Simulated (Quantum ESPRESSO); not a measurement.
# SrMn2P2: energy against a fixed spin moment

How stiff is the total moment of SrMn2P2, and does E(M) have further minima?

Program: Quantum ESPRESSO 7.5. Level of theory: PBEsol; plane waves with GBRV 1.5 PBEsol potentials, no spin-orbit coupling. Results are calculated unless marked as measured.

Most raw output is cut from this account.

## (1) Set-up

The structure is trigonal, space group P-3m1 (No. 164). The conventional cell has a = 3.852 Å, b = 3.852 Å, c = 7.126 Å, α = 90.00°, β = 90.00°, γ = 120.00°. Sr has 6 P at 3.06 Å nearest. Mn has 4 P at 2.27 to 2.32 Å nearest. Nearest to P lie 4 Mn at 2.27 to 2.32 Å and 3 Sr at 3.06 Å. Farther neighbours are not listed.

Structure file:

```cif
data_structure
_symmetry_space_group_name_H-M 'P 1'
_symmetry_Int_Tables_number 1
_cell_length_a 3.8517
_cell_length_b 3.8517
_cell_length_c 7.1257
_cell_angle_alpha 90.000
_cell_angle_beta 90.000
_cell_angle_gamma 120.000
_cell_volume 91.55
loop_
_atom_site_label
_atom_site_type_symbol
_atom_site_fract_x
_atom_site_fract_y
_atom_site_fract_z
_atom_site_occupancy
Sr1 Sr 0.00000 0.00000 0.00000 1
Mn2 Mn 0.66667 0.33333 0.38777 1
Mn3 Mn 0.33333 0.66667 0.61223 1
P4 P 0.66667 0.33333 0.70594 1
P5 P 0.33333 0.66667 0.29406 1
```

The cell comes from Materials Project 2023-11-01, a database of computed structures, and need not be the stable phase.

## (2) No moment imposed

pw.in reads:

```
&CONTROL
  calculation = 'scf'
  prefix = 'pwscf'
  outdir = './tmp'
  pseudo_dir = './pseudo'
  disk_io = 'nowf'
/
&SYSTEM
  ibrav = 0
  nat = 5
  ntyp = 3
  ecutwfc = 40
  ecutrho = 280
  nbnd = 38
  occupations = 'smearing'
  smearing = 'fd'
  degauss = 0.00999582
  nspin = 2
  starting_magnetization(1) = 0
  starting_magnetization(2) = 0.2333
  starting_magnetization(3) = 0
/
&ELECTRONS
  conv_thr = 1d-08
  electron_maxstep = 150
  mixing_beta = 0.3
/
ATOMIC_SPECIES
Sr     87.6200 sr_pbesol_v1.uspp.F.UPF
Mn     54.9380 mn_pbesol_v1.5.uspp.F.UPF
P      30.9738 p_pbesol_v1.5.uspp.F.UPF
CELL_PARAMETERS angstrom
   3.8517263772    0.0000000000    0.0000000000
  -1.9258631886    3.3356928911    0.0000000000
   0.0000000000    0.0000000000    7.1257470000
ATOMIC_POSITIONS crystal
Sr      0.0000000000    0.0000000000    0.0000000000
Mn      0.6666666700    0.3333333300    0.3877740000
Mn      0.3333333300    0.6666666700    0.6122260000
P       0.6666666700    0.3333333300    0.7059410000
P       0.3333333300    0.6666666700    0.2940590000
K_POINTS automatic
8 8 4 0 0 0
```

The run is started by

```
$ OMP_NUM_THREADS=1 mpirun -n 2 pw.x -nk 2 -in pw.in > pw.out
```

Elapsed: 1.7 min, on 2 MPI ranks of Arm Neoverse V1, shared host; peak memory 0.42 GiB.

Spin moment in the atom's sphere by atom:

```csv
atom,spin moment in the atom's sphere (μB)
Sr1,0.00
Mn2,1.94
Mn3,1.94
P4,-0.08
P5,-0.08
```

This step gave:

```
smearing term TS       : 0.2281 eV
magnetization          : 4.063 μB
absolute magnetization : 4.594 μB
final state            : ferromagnetic
```

## (3) Moment fixed at 0 μB

The two spin channels are filled to separate Fermi energies, so that the total moment meets the target. Half of the up one less the down one is the slope dE/dM.

pw.in: that of step 2 with these lines changed.

```diff
@@ -13,3 +13,3 @@
   ecutrho = 280
-  nbnd = 38
+  nbnd = 37
   occupations = 'smearing'
@@ -19,4 +19,5 @@
   starting_magnetization(1) = 0
-  starting_magnetization(2) = 0.2333
+  starting_magnetization(2) = 0.0117
   starting_magnetization(3) = 0
+  tot_magnetization = 0
 /
```

Elapsed: 99 s, on 2 MPI ranks; peak memory 0.41 GiB; 3.3 min of CPU time.

Read from the output:

```yaml
magnetization: 0 μB
absolute_magnetization: 0 μB
half_the_difference_of_the_two_fermi_energies: 0 meV
largest_moment: 0 μB
```

## (4) Moment fixed at 0.548 μB

pw.in: that of step 3 with these lines changed.

```diff
@@ -13,3 +13,3 @@
   ecutrho = 280
-  nbnd = 37
+  nbnd = 38
   occupations = 'smearing'
@@ -19,5 +19,5 @@
   starting_magnetization(1) = 0
-  starting_magnetization(2) = 0.0117
+  starting_magnetization(2) = 0.0183
   starting_magnetization(3) = 0
-  tot_magnetization = 0
+  tot_magnetization = 0.548
 /
```

Wall time 100 s (2 MPI ranks); peak memory 0.41 GiB; 3.3 min of CPU time.

Spin moment in the atom's sphere by atom:

```csv
atom,spin moment in the atom's sphere (μB)
Sr1,-0.010
Mn2,0.297
Mn3,0.297
P4,-0.018
P5,-0.018
```

Numbers from this step:

```
magnetization                                 : 0.548 μB
absolute magnetization                        : 0.744 μB
half the difference of the two Fermi energies : -50.5 meV
```

## (5) Moment fixed at 1.097 μB

pw.in: that of step 4 with these lines changed.

```diff
@@ -19,5 +19,5 @@
   starting_magnetization(1) = 0
-  starting_magnetization(2) = 0.0183
+  starting_magnetization(2) = 0.0366
   starting_magnetization(3) = 0
-  tot_magnetization = 0.548
+  tot_magnetization = 1.097
 /
```

The job ended after 100 s (2 MPI ranks; peak memory 0.41 GiB).

Numbers from this step:

```
magnetization                                 : 1.097 μB
absolute magnetization                        : 1.473 μB
half the difference of the two Fermi energies : -94.5 meV
largest moment                                : 0.5903 μB
```

## (6) An input with a fault

One input was spoiled on purpose, to see how the program answers.

pw.in: that of step 5 with these lines changed.

```diff
@@ -10,3 +10,3 @@
   nat = 5
-  ntyp = 3
+  ntyp = 4
   ecutwfc = 40
@@ -19,5 +19,4 @@
   starting_magnetization(1) = 0
-  starting_magnetization(2) = 0.0366
+  starting_magnetization(2) = 0.2333
   starting_magnetization(3) = 0
-  tot_magnetization = 1.097
 /
@@ -25,3 +24,3 @@
   conv_thr = 1d-08
-  electron_maxstep = 150
+  electron_maxstep = 75
   mixing_beta = 0.3
```

Run time: 0.49 s. Hardware: 2 MPI ranks; peak memory 0.05 GiB.

The input was rejected at the start.

The program's message: “card_atomic_species (5010): cannot read atomic specie from: CELL_PARAMETERS angstrom”

The fault put into the input: a wrong number of types.

## (7) The curve

The runs not shown differ in the target, the start and the number of states alone. The point at 4.06 μB is the free run, entered with slope zero.

Energy over the lowest against total spin moment:

```csv
total spin moment (μB a cell),energy over the lowest (meV a cell)
0.00,361
0.55,347
1.10,307
1.65,246
2.19,172
2.74,97.7
3.29,36.8
3.84,3.29
4.06,0
4.39,7.32
4.94,54.0
5.48,146
```

Table of dE/dM by total spin moment:

```csv
total spin moment (μB a cell),dE/dM (meV/μB)
0.00,-0.00965
0.55,-50.5
1.10,-94.5
1.65,-126
2.19,-139
2.74,-128
3.29,-89.9
3.84,-29.2
4.06,0
4.39,45.3
4.94,126
5.48,211
```

The largest site moment by total spin moment:

```csv
total spin moment (μB a cell),largest site moment (μB)
0.00,3.2e-5
0.55,0.297
1.10,0.590
1.65,0.875
2.19,1.15
2.74,1.41
3.29,1.64
3.84,1.86
4.06,1.94
4.39,2.06
4.94,2.24
5.48,2.42
```

## (8) What came out

* moment of the free run: 4.06 μB a cell
* energy at zero total moment: 361 meV a cell over the lowest
* ΔE/ΔM² from the lowest point to 4.39 and to 3.84 μB: 69 and 66 meV/μB²

In words: At zero total moment the site moments vanish, so the 361 meV a cell is the energy of forming them. The points show one minimum alone. All runs start parallel; opposed orders may lie lower. Energies are free energies at an electronic temperature of 1580 K, which lowers moments and differences where the moments are itinerant.

[Logs and program files are shortened in this print: banners, set-up blocks, solver, clock and traceback lines can be left out without a mark of their own.]

[Logs are printed without paths, hosts, clocks, repeated set-up lines and the standing remarks that a program may print on its own settings, such as how far it seeks lower states.]

[Hosts, paths, dates, database ids (printed as entryN), source tags and the programs' standing remarks are cut or masked in the printed files.]

[Where a cell is said to come from a database of computed structures, the database is the Materials Project.]
